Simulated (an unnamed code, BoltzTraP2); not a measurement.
# Carriers in AlGaAs2, part 2 of 4

How do electrons and holes move in AlGaAs2? Find the band edges, their curvature and the transport coefficients against doping.

unnamed code; DFT PBEsol, scalar-relativistic, plane waves, PAW.

So far, gap on the ground-state mesh (eV): step 2 (a first look on a coarse mesh) 0.807; step 3 (relaxing cell and atoms, k-mesh 9×9×9, smearing width 0.02 eV) 0.817. The relaxed cell has a = 4.009, c = 19.631 Å (conventional setting).

**4. Tighter thresholds**

The runs that follow take small differences, which need a base closer to rest than an ordinary relaxation gives.

File input.yaml:

```yaml
crystal:
  lattice:
    - [2.0043353415, 1.157203549, 6.5435351896]
    - [-2.0043353415, 1.157203549, 6.5435351896]
    - [0.0, -2.3144070979, 6.5435351896]
  atoms:
    - { symbol: Al, position: [0.0002337188, 0.0002337188, 0.0002337188] }
    - { symbol: Ga, position: [0.4998723438, 0.4998723438, 0.4998723438] }
    - { symbol: As, position: [0.8749939732, 0.8749939732, 0.8749939732] }
    - { symbol: As, position: [0.3748989641, 0.3748989641, 0.3748989641] }
kpoints:
  mp_grid: { grid: [9, 9, 9] }
hamiltonian:
  xc: pbesol
scf:
  occupations: { method: fixed }
output:
  forces: true
  stress: true
  eigenvalues: true
  write_density: true
  write_potential: true
  elf: true
  volumetric_format: npy
relax:
  adjacent_minimum: "off"
  f_tol: 0.001
  max_steps: 60
  cell: { stress_tol: 0.01 }
```

Command:

```sh
$ dft run input.yaml --threads 2 --pin off --max-ram 5120MiB --backend cpu --events-out ev --progress --plain --runs-dir out
```

Numbers of over 12 decimals in the logs are rounded to 6 here.

Log:

```text
[...]
Crystal: 4 atoms, lattice volume = 91.063 Å³
Basis set: ecut = 420 eV, 1779 PW (Γ), FFT grids on a1−a2, a2, −a2+a3, exchange–correlation on 54×96×54 points (8 copies of the dense FFT grid, shifted against one another)
Bands: 28, of which v1, the nominal top of the filled ones, is band 23 counted from 1 (22 counted from 0)
Symmetry: 6 space group operations
[...]
k-points: 85 of 729 (time reversal used)
[...]
SCF iter   1: F=—  HF=-13895.295003 eV  |F-HF|=—  |Δ(HF+E_count)|=         —  Δρ=3.04e-3  dr2=1.58e-2  ethr=1.77e-3  ⟨swp⟩=5.0  Hψ=8674  notcnv=0  defer=246
[...]
SCF iter   7: F=-13895.289109 eV  HF=-13895.289109 eV  |F-HF|=4.05e-8  |Δ(HF+E_count)|=   6.29e-7  Δρ=6.30e-6  dr2=3.19e-8  ethr=2.17e-10  ⟨swp⟩=13.4  Hψ=21115  notcnv=0
SCF 1 converged in 7 iterations: F = -13895.289109 eV  dr2 = 3.19e-8
[...]
relax step   1: F+E_penalty+E_count = -13895.28910939 eV  Δ(F+E_penalty+E_count) = +0.000e0 eV  max|allowed force component| = 3.528e-3 eV/Å  Δτ_max = 0.0000 Å  P = -0.017 GPa  Ω = 91.063 Å³  (7 SCF iters, dr2 threshold 1.00e-7 eV, accepted)
Crystal: 4 atoms, lattice volume = 91.044 Å³
[...]
SCF iter   5: F=-13895.289116 eV  HF=-13895.289116 eV  |F-HF|=4.91e-11  |Δ(HF+E_count)|=  7.37e-10  Δρ=7.53e-7  dr2=6.33e-10  ethr=2.62e-12  ⟨swp⟩=9.0  Hψ=14672  notcnv=0
SCF 2 converged in 5 iterations: F = -13895.289116 eV  dr2 = 6.33e-10
relax step   2: F+E_penalty+E_count = -13895.28911589 eV  Δ(F+E_penalty+E_count) = -6.504e-6 eV  max|allowed force component| = 1.441e-3 eV/Å  Δτ_max = 0.0005 Å  P = -0.002 GPa  Ω = 91.044 Å³  energy of the carried Pulay correction = +3.429e-6 eV  (5 SCF iters, dr2 threshold 1.21e-9 eV, accepted)
Crystal: 4 atoms, lattice volume = 91.043 Å³
[...]
SCF iter   4: F=-13895.289116 eV  HF=-13895.289116 eV  |F-HF|=1.31e-10  |Δ(HF+E_count)|=  2.11e-10  Δρ=3.19e-7  dr2=9.15e-11  ethr=1.00e-12  ⟨swp⟩=8.0  Hψ=14208  notcnv=0
SCF 3 converged in 4 iterations: F = -13895.289116 eV  dr2 = 9.15e-11
relax step   3: F+E_penalty+E_count = -13895.28911636 eV  Δ(F+E_penalty+E_count) = -4.707e-7 eV  max|allowed force component| = 1.557e-4 eV/Å  Δτ_max = 0.0001 Å  P = -0.000 GPa  Ω = 91.043 Å³  energy of the carried Pulay correction = +3.691e-6 eV  (4 SCF iters, dr2 threshold 1.30e-10 eV, accepted)
[...]
SCF iter   1: F=—  HF=-13895.289130 eV  |F-HF|=—  |Δ(HF+E_count)|=         —  Δρ=1.24e-6  dr2=7.94e-10  ethr=1.32e-7  ⟨swp⟩=2.4  Hψ=13878  notcnv=0  defer=255
eigensolver tolerance schedule: the retry pair's looser diagonalisation over-reported the residual by 76733.60 of it (diagonalisation noise at an unbounded share of the residual, at the tolerance the schedule requests for it); recorded, not acted on — ethr = c·dr2/N_el stays at c = 1.0e-1
[...]
SCF iter   2: F=—  HF=-13895.289112 eV  |F-HF|=—  |Δ(HF+E_count)|=   1.77e-5  Δρ=5.82e-7  dr2=2.32e-10  ethr=1.73e-12  ⟨swp⟩=3.1  Hψ=5952  notcnv=0  defer=213
[...]
SCF iter   5: F=-13895.289112 eV  HF=-13895.289112 eV  |F-HF|=5.46e-12  |Δ(HF+E_count)|=  5.46e-12  Δρ=1.78e-8  dr2=5.45e-13  ethr=1.00e-12  ⟨swp⟩=9.5  Hψ=14382  notcnv=0
SCF 4 converged in 5 iterations: F = -13895.289112 eV  dr2 = 5.45e-13
relax step   4: F+E_penalty+E_count = -13895.28911242 eV  Δ(F+E_penalty+E_count) = +3.947e-6 eV  max|allowed force component| = 1.543e-4 eV/Å  Δτ_max = 0.0000 Å  P = -0.000 GPa  Ω = 91.043 Å³  stress off target by 8.68e-4 GPa  SCF on the basis re-selected at this cell (its energy is not comparable with the rows above)  (5 SCF iters)
[...]
SCF converged after 5 iterations
Free energy (F): -13895.289112 eV
[...]
Internal energy: -13895.289112 eV  (E = F + TS)
E sigma→0 (E₀):  -13895.289112 eV
Fermi energy:    7.096759 eV
[...]
--- Forces (eV/Å), atoms counted from 1 ---
  atom   1  Al     0.00000000    -0.00000000     0.00000724
  atom   2  Ga     0.00000000     0.00000000     0.00015421
  atom   3  As     0.00000000    -0.00000000    -0.00011395
  atom   4  As    -0.00000000    -0.00000000    -0.00004802
  max |Σ_I F_I| component: 5.28e-7 eV/Å
--- Stress (GPa, compression-positive) ---
       -0.000868       0.000000       0.000000
        0.000000      -0.000868       0.000000
        0.000000       0.000000       0.000297
  P = ⅓ Tr σ = -0.0005 GPa (-0.005 kbar)
--- Band table (eV; the first three rows and the last of 85) ---
  k-point 0: bands = [... 19 lower, 6.0945, 7.0737, 7.0968, 7.0968, 7.9156, 8.9499, 11.0657, 11.0680, ... 1 higher]
  k-point 1: bands = [... 19 lower, 5.8188, 5.9421, 6.8054, 6.8718, 8.9955, 9.7228, 10.8316, 11.4342, ... 1 higher]
  k-point 2: bands = [... 19 lower, 4.2508, 5.6205, 6.2264, 6.2807, 9.5763, 10.0960, 10.7042, 12.2680, ... 1 higher]
  k-point 84: bands = [... 19 lower, 5.4487, 6.0336, 6.0646, 6.6352, 9.5098, 10.0717, 11.0466, 11.7906, ... 1 higher]
--- Relaxed structure (3 steps of the walk, 3 accepted, 1 SCFs on fresh bases) ---
[...]
cell:  # Å, volume = 91.0428 Å³
    - [2.004105, 1.157070, 6.543560]
    - [-2.004105, 1.157070, 6.543560]
    - [0, -2.314141, 6.543560]
  atoms:
    - { symbol: Al, position: [0.000247281, 0.000247281, 0.000247281] }
    - { symbol: Ga, position: [0.499853, 0.499853, 0.499853] }
    - { symbol: As, position: [0.875010, 0.875010, 0.875010] }
    - { symbol: As, position: [0.374888, 0.374888, 0.374888] }
```

Elapsed: 11 s, on 2 threads of AMD EPYC 9R45, shared host; peak memory 0.56 GiB.

Little changed from the start: no atom moved by 0.005 Å and no cell edge by 0.1 %.

Numbers from this step:

```yaml
pressure: -4.80e-4 GPa
volume_per_atom: 22.76 Å³
gap_on_the_ground_state_mesh: 0.8188 eV
direct_gap_on_the_ground_state_mesh: 0.8188 eV
```

Electrostatic potential energy in the ac plane of the conventional cell at fractional y = 0.000, with atoms of Al and Ga and As within 0.2 Å of it. With pseudopotentials it is smooth inside the atoms' cores, unlike the true potential.

Ten even steps from '0' (-11 eV) to '9' (11 eV), each cell a mean:
```
21257877886312
77888888889887
99999999999999
99998877789999
99998766778999
99999888889999
99999998999999
56788877788875
76237877886237
54258999987325
45689999998764
00047899986200
00157877887310
78899888889887
99999999999999
99998877788999
99998766778999
99999888889999
99999999999999
56788877888876
75137888886237
64258999987325
45689999998764
32147899986212
```
Columns run along a (4.0 Å; values clipped at the 3rd and 97th percentile), rows up along c (19.6 Å), edges of the conventional cell, whose origin can differ from the input's. Atoms in or near the plane, at fractional coordinates: Al at (0.00, 0.00), Ga at (0.00, 0.50), As at (0.00, 0.12), As at (0.00, 0.63).

ELF in the ac plane of the conventional cell at fractional y = 0.000, with atoms of Al and Ga and As within 0.2 Å of it. It is the smooth field of the valence electrons, not physical close to the nuclei.

Values, 24 rows by 14 columns, each cell a mean:
```
0.12 0.18 0.47 0.73 0.75 0.71 0.65 0.63 0.67 0.73 0.75 0.64 0.34 0.13
0.19 0.24 0.33 0.43 0.49 0.52 0.52 0.51 0.52 0.51 0.47 0.39 0.30 0.21
0.03 0.04 0.06 0.10 0.16 0.23 0.27 0.28 0.26 0.20 0.14 0.08 0.05 0.03
0.02 0.04 0.08 0.19 0.31 0.38 0.41 0.42 0.40 0.35 0.25 0.13 0.06 0.02
0.03 0.05 0.14 0.33 0.53 0.64 0.69 0.70 0.67 0.61 0.45 0.24 0.10 0.04
0.02 0.03 0.08 0.21 0.38 0.52 0.60 0.62 0.58 0.48 0.30 0.14 0.06 0.02
0.09 0.09 0.09 0.11 0.17 0.26 0.34 0.36 0.31 0.22 0.14 0.10 0.09 0.09
0.50 0.52 0.54 0.54 0.50 0.41 0.30 0.27 0.35 0.45 0.53 0.54 0.53 0.51
0.31 0.40 0.60 0.72 0.75 0.64 0.43 0.35 0.52 0.70 0.75 0.68 0.51 0.34
0.42 0.48 0.59 0.63 0.56 0.39 0.21 0.15 0.27 0.47 0.61 0.63 0.56 0.44
0.55 0.54 0.52 0.43 0.27 0.13 0.06 0.05 0.08 0.18 0.34 0.47 0.53 0.55
0.11 0.12 0.21 0.27 0.32 0.34 0.32 0.31 0.33 0.34 0.30 0.25 0.17 0.11
0.14 0.16 0.24 0.37 0.54 0.61 0.59 0.58 0.60 0.59 0.47 0.31 0.21 0.14
0.20 0.20 0.24 0.32 0.42 0.48 0.50 0.50 0.49 0.46 0.38 0.29 0.22 0.20
0.03 0.04 0.06 0.10 0.18 0.25 0.31 0.32 0.29 0.23 0.14 0.08 0.05 0.04
0.03 0.04 0.10 0.23 0.40 0.53 0.61 0.63 0.59 0.49 0.32 0.17 0.07 0.03
0.03 0.07 0.18 0.40 0.65 0.79 0.86 0.87 0.84 0.75 0.56 0.29 0.12 0.05
0.02 0.04 0.10 0.24 0.43 0.58 0.66 0.67 0.63 0.53 0.35 0.16 0.06 0.03
0.09 0.08 0.08 0.10 0.16 0.24 0.30 0.32 0.28 0.20 0.13 0.09 0.08 0.08
0.52 0.52 0.52 0.48 0.39 0.30 0.25 0.24 0.27 0.34 0.43 0.50 0.52 0.52
0.30 0.40 0.58 0.68 0.65 0.48 0.32 0.28 0.38 0.56 0.68 0.65 0.51 0.34
0.44 0.51 0.61 0.63 0.53 0.34 0.17 0.14 0.23 0.42 0.59 0.63 0.58 0.47
0.85 0.81 0.72 0.53 0.30 0.14 0.07 0.05 0.09 0.19 0.40 0.63 0.77 0.83
0.23 0.19 0.28 0.46 0.49 0.44 0.39 0.38 0.41 0.46 0.49 0.39 0.22 0.21
```
Columns run along a (4.0 Å), rows up along c (19.6 Å), edges of the conventional cell, whose origin can differ from the input's. Atoms in or near the plane, at fractional coordinates: Al at (0.00, 0.00), Ga at (0.00, 0.50), As at (0.00, 0.12), As at (0.00, 0.63).

Valence density in the ac plane of the conventional cell at fractional y = 0.000, with atoms of Al and Ga and As within 0.2 Å of it. It is the smooth field of the valence electrons, not physical close to the nuclei.

Values in e/Å³, 24 rows by 14 columns, each cell a mean:
```
 0  0  0  0  0  0  0  0  0  0  0  0  0  0
 0  0  0  0  0  0  0  0  0  0  0  0  0  0
 0  0  0  0  0  0  0  0  0  0  0  0  0  0
 0  0  0  0  0  0  0  0  0  0  0  0  0  0
 0  0  0  0  0  0  0  0  0  0  0  0  0  0
 0  0  0  0  0  0  0  0  0  0  0  0  0  0
 0  0  0  0  0  0  0  0  0  0  0  0  0  0
 0  0  0  0  0  0  0  0  0  0  0  0  0  0
16  8  2  1  0  0  0  0  0  0  0  1  4 12
10  5  1  0  0  0  0  0  0  0  0  1  2  7
 1  0  0  0  0  0  0  0  0  0  0  0  0  1
20  8  1  0  0  0  0  0  0  0  0  1  3 13
11  4  1  0  0  0  0  0  0  0  0  0  2  7
 0  0  0  0  0  0  0  0  0  0  0  0  0  0
 0  0  0  0  0  0  0  0  0  0  0  0  0  0
 0  0  0  0  0  0  0  0  0  0  0  0  0  0
 0  0  0  0  0  0  0  0  0  0  0  0  0  0
 0  0  0  0  0  0  0  0  0  0  0  0  0  0
 0  0  0  0  0  0  0  0  0  0  0  0  0  0
 0  0  0  0  0  0  0  0  0  0  0  0  0  0
16  8  2  1  0  0  0  0  0  0  0  1  4 12
10  5  1  0  0  0  0  0  0  0  0  1  2  7
 0  0  0  0  0  0  0  0  0  0  0  0  0  0
 0  0  0  0  0  0  0  0  0  0  0  0  0  0
```
Columns run along a (4.0 Å), rows up along c (19.6 Å), edges of the conventional cell, whose origin can differ from the input's. Atoms in or near the plane, at fractional coordinates: Al at (0.00, 0.00), Ga at (0.00, 0.50), As at (0.00, 0.12), As at (0.00, 0.63).

**5. Band mesh and path**

Transport needs the bands over the whole zone. They are solved at fixed density on 18×18×18 points, with empty bands.

File input.yaml:

```yaml
crystal:
  lattice:
    - [2.0041045157, 1.1570702816, 6.5435603347]
    - [-2.0041045157, 1.1570702816, 6.5435603347]
    - [0.0, -2.3141405632, 6.5435603347]
  atoms:
    - { symbol: Al, position: [0.0002472811, 0.0002472811, 0.0002472811] }
    - { symbol: Ga, position: [0.4998532641, 0.4998532641, 0.4998532641] }
    - { symbol: As, position: [0.8750102803, 0.8750102803, 0.8750102803] }
    - { symbol: As, position: [0.3748881744, 0.3748881744, 0.3748881744] }
kpoints:
  mp_grid: { grid: [9, 9, 9] }
  band_path:
    path:
      - [[0.0, 0.0, 0.0], [-0.5, -0.5, -0.5], [-0.5, -0.18751158, -0.81248842]]
      - [[-0.18751158, 0.18751158, -0.5], [0.0, 0.0, -0.5], [0.0, 0.0, 0.0], [0.0, 0.34375579, -0.34375579]]
      - [[-0.34375579, 0.0, -0.65624421], [-0.5, 0.0, -0.5], [0.0, 0.0, 0.0]]
    npoints: 8
hamiltonian:
  xc: pbesol
scf:
  occupations: { method: gaussian, width: 0.01 }
  n_extra_bands: 10
output:
  eigenvalues: true
  boltztrap: { nscf_kmesh: [18, 18, 18] }
checkpoint:
  read: start.run
  write: ck
  compress: false
  write_wavefunctions: false
  write_every: 100000
```

Log:

```text
Warning: checkpoint.read: basis.xc_grid differs: saved 2, current 1 (points along each axis for each point of the dense box; where the key is left out runs that use forces, runs that use the stress, dielectric runs by a finite field, finite-displacement phonons, runs of phonons.displacement_patterns under a GGA or a meta-GGA, phonons by method: dfpt, dielectric runs by the response, runs on support functions, runs on [...]
Warning: checkpoint.read: basis.fft_grid_basis: the saved state records [[1, -1, 0], [0, 1, 0], [0, -1, 1]]; without it this run's FFT boxes would lie on [[1, 0, -1], [0, 1, -1], [0, 0, 1]]; this run lays them on the saved basis, on which the saved density and orbitals are stored
[...]
Crystal: 4 atoms, lattice volume = 91.043 Å³
Basis set: ecut = 420 eV, 1779 PW (Γ), FFT grids on a1−a2, a2, −a2+a3
Bands: 33, of which v1, the nominal top of the filled ones, is band 23 counted from 1 (22 counted from 0)
Symmetry: 6 space group operations
[...]
k-points: 85 of 729 (time reversal used)
[...]
SCF iter   3: F=-13895.289119 eV  HF=-13895.289119 eV  |F-HF|=1.29e-10  |Δ(HF+E_count)|=  1.67e-10  Δρ=5.45e-7  dr2=2.52e-10  ethr=1.43e-12  ⟨swp⟩=1.0  Hψ=6385  notcnv=0
SCF 1 converged in 3 iterations: F = -13895.289119 eV  dr2 = 2.52e-10
[...]
NSCF: frozen V_eff on 59 k-points
[...]
SCF converged after 3 iterations
Free energy (F): -13895.289119 eV
[...]
Internal energy: -13895.289119 eV  (E = F + TS)
E sigma→0 (E₀):  -13895.289119 eV
Fermi energy:    7.506215 eV
[...]
--- Band table (eV; the first three rows and the last of 85) ---
  k-point 0: bands = [... 19 lower, 6.0945, 7.0737, 7.0968, 7.0968, 7.9156, 8.9499, 11.0657, 11.0680, ... 6 higher]
  k-point 1: bands = [... 19 lower, 5.8188, 5.9421, 6.8054, 6.8718, 8.9955, 9.7228, 10.8316, 11.4342, ... 6 higher]
  k-point 2: bands = [... 19 lower, 4.2508, 5.6205, 6.2264, 6.2807, 9.5763, 10.0960, 10.7042, 12.2680, ... 6 higher]
  k-point 84: bands = [... 19 lower, 5.4487, 6.0336, 6.0646, 6.6352, 9.5098, 10.0717, 11.0466, 11.7906, ... 6 higher]
```

The job ended after 17 s (2 threads; peak memory 1 GiB).

The electronic bands at the labelled points (eV, zero at the Fermi level of the run; v1 is the highest filled band, c1 the lowest empty one):

```
     point     v4     v3     v2     v1    c1    c2    c3    c4
         Γ  -1.41  -0.43  -0.41  -0.41  0.41  1.44  3.56  3.56
   halfway  -1.31  -1.31  -0.59  -0.59  0.96  1.92  3.87  3.87
         T  -1.13  -1.13  -0.86  -0.86  1.16  1.89  4.22  4.22
   halfway  -2.74  -2.74  -1.93  -1.80  2.30  2.87  3.32  3.80
        H2  -3.96  -3.89  -2.35  -2.31  1.92  2.40  4.96  5.22
jump to H0  -3.96  -3.89  -2.35  -2.31  1.92  2.40  4.96  5.22
   halfway  -3.85  -3.77  -2.60  -2.51  3.12  3.69  3.94  4.11
         L  -3.50  -3.30  -2.29  -2.19  1.80  1.97  4.42  4.52
   halfway  -3.62  -1.97  -1.42  -1.42  2.05  2.55  3.29  5.04
         Γ  -1.41  -0.43  -0.41  -0.41  0.41  1.44  3.56  3.56
   halfway  -3.86  -2.73  -2.39  -0.88  2.56  3.48  3.92  4.24
        S0  -4.17  -3.75  -2.53  -2.23  1.78  3.29  3.82  5.34
jump to S2  -4.17  -3.75  -2.53  -2.23  1.78  3.29  3.82  5.34
   halfway  -3.58  -2.67  -2.54  -1.70  1.24  2.15  2.84  3.78
         F  -2.84  -2.83  -1.40  -1.39  0.81  0.97  1.71  4.18
   halfway  -3.40  -2.24  -0.99  -0.99  1.41  2.01  4.28  4.30
         Γ  -1.41  -0.43  -0.41  -0.41  0.41  1.44  3.56  3.56
```

On this path the gap is direct, 0.82 eV, with the valence top at Γ and the conduction bottom at Γ.

**6. Curvature at the band edges**

The curvature is taken from levels at small steps around each extremum, in 13 directions and at two step lengths.

input.yaml, the sections that differ from step 5:

```yaml
kpoints:
  mp_grid: { grid: [9, 9, 9] }
output:
  eigenvalues: true
  eigenstates:
    kpoints:
      - [0.0, 0.0, 0.0]
      - [0.002551705, -0.002551705, 0.0]
      - [0.001473228, 0.001473228, -0.002946455]
      - [0.00833152, 0.00833152, 0.00833152]
      - [0.002846057, -0.000762599, -0.002083459]
      - [0.000762599, -0.002846057, 0.002083459]
      - [0.007695602, 0.004086946, 0.005891274]
      - [-0.004086946, -0.007695602, -0.005891274]
      [... 151 more points cut here ...]
# crystal, hamiltonian, scf, checkpoint: as in step 5
```

Log:

```text
[...]
Crystal: 4 atoms, lattice volume = 91.043 Å³
Basis set: ecut = 420 eV, 1779 PW (Γ), FFT grids on a1−a2, a2, −a2+a3
Bands: 33, of which v1, the nominal top of the filled ones, is band 23 counted from 1 (22 counted from 0)
Symmetry: 6 space group operations
[...]
k-points: 85 of 729 (time reversal used)
[...]
SCF iter   3: F=-13895.289119 eV  HF=-13895.289119 eV  |F-HF|=1.29e-10  |Δ(HF+E_count)|=  1.67e-10  Δρ=5.45e-7  dr2=2.52e-10  ethr=1.43e-12  ⟨swp⟩=1.0  Hψ=6385  notcnv=0
SCF 1 converged in 3 iterations: F = -13895.289119 eV  dr2 = 2.52e-10
[...]
SCF converged after 3 iterations
Free energy (F): -13895.289119 eV
[...]
Internal energy: -13895.289119 eV  (E = F + TS)
E sigma→0 (E₀):  -13895.289119 eV
Fermi energy:    7.506215 eV
[...]
--- Band table (eV; the first three rows and the last of 85) ---
  k-point 0: bands = [... 19 lower, 6.0945, 7.0737, 7.0968, 7.0968, 7.9156, 8.9499, 11.0657, 11.0680, ... 6 higher]
  k-point 1: bands = [... 19 lower, 5.8188, 5.9421, 6.8054, 6.8718, 8.9955, 9.7228, 10.8316, 11.4342, ... 6 higher]
  k-point 2: bands = [... 19 lower, 4.2508, 5.6205, 6.2264, 6.2807, 9.5763, 10.0960, 10.7042, 12.2680, ... 6 higher]
  k-point 84: bands = [... 19 lower, 5.4487, 6.0336, 6.0646, 6.6352, 9.5098, 10.0717, 11.0466, 11.7906, ... 6 higher]
```

Wall time 6.7 s (2 threads); peak memory 0.56 GiB; 13 s of CPU time.

This step gave:

```
gap                             : 0.8188 eV
least direct gap at the extrema : 0.8188 eV
```

Principal masses from central differences at 0.008 and 0.03 1/Å; none where several bands meet, where no mass tensor could be fitted or where the gap at the point is too small for a parabola. Band extrema:

```
      band  point  k1    k2    k3  valleys in the zone  degeneracy  E - E_VBM (eV)  direct gap there (eV)  m1 (m_e)  m2 (m_e)  m3 (m_e)  DOS mass of one valley (m_e)  conductivity mass (m_e)  non-parabolicity (1/eV)
conduction      Γ   0     0     0                    1           1          0.8188                 0.8188    0.0539    0.0539    0.0794                        0.0613                   0.0603                      1.3
conduction      F   0  -0.5  -0.5                    3           1           1.219                  2.203     0.151     0.185      1.19                         0.322                    0.233                        -
   valence      Γ   0     0     0                    1           2               0                 0.8188         -         -         -                             -                        -                        -
```

Cartesian directions of the cell. Directional masses, by row:

```
      band  point  branch from the edge  offset from the edge (eV)  m along 100 (m_e)  m along 010 (m_e)  m along 001 (m_e)  m along 110 (m_e)  m along 101 (m_e)  m along 011 (m_e)  m along 111 (m_e)
conduction      Γ                     1                          0             0.0539             0.0539             0.0794             0.0539             0.0642             0.0642             0.0603
conduction      F                     1                          0              0.466              0.231              0.156              0.735              0.302              0.208              0.496
   valence      Γ                     1                          0              0.567              0.562               1.02              0.565              0.809               2.65               0.47
   valence      Γ                     2                          0             0.0626             0.0627               1.02             0.0626               0.12               0.11              0.098
   valence      Γ                     3                     0.0231              0.203              0.202             0.0538              0.202              0.083             0.0823              0.104
```

Band alignment, in eV, zero at the valence-band maximum:

```
              energy (eV)
conduction Γ         0.82
conduction F         1.22
   valence Γ         0.00
   valence Γ         0.00
   valence Γ        -0.02
```

The refined gap is 0.819 eV, within a few meV of the value on the ground-state mesh.

(Part 2 of 4 ends here.)

[Launcher and loader lines and one remark on files are left out of these logs.]

[Logs are printed without paths, hosts, clocks, repeated set-up lines and the standing remarks that a program may print on its own settings, such as how far it seeks lower states.]

[Hosts, paths, dates, database ids (printed as entryN), source tags and the programs' standing remarks are cut or masked in the printed files.]
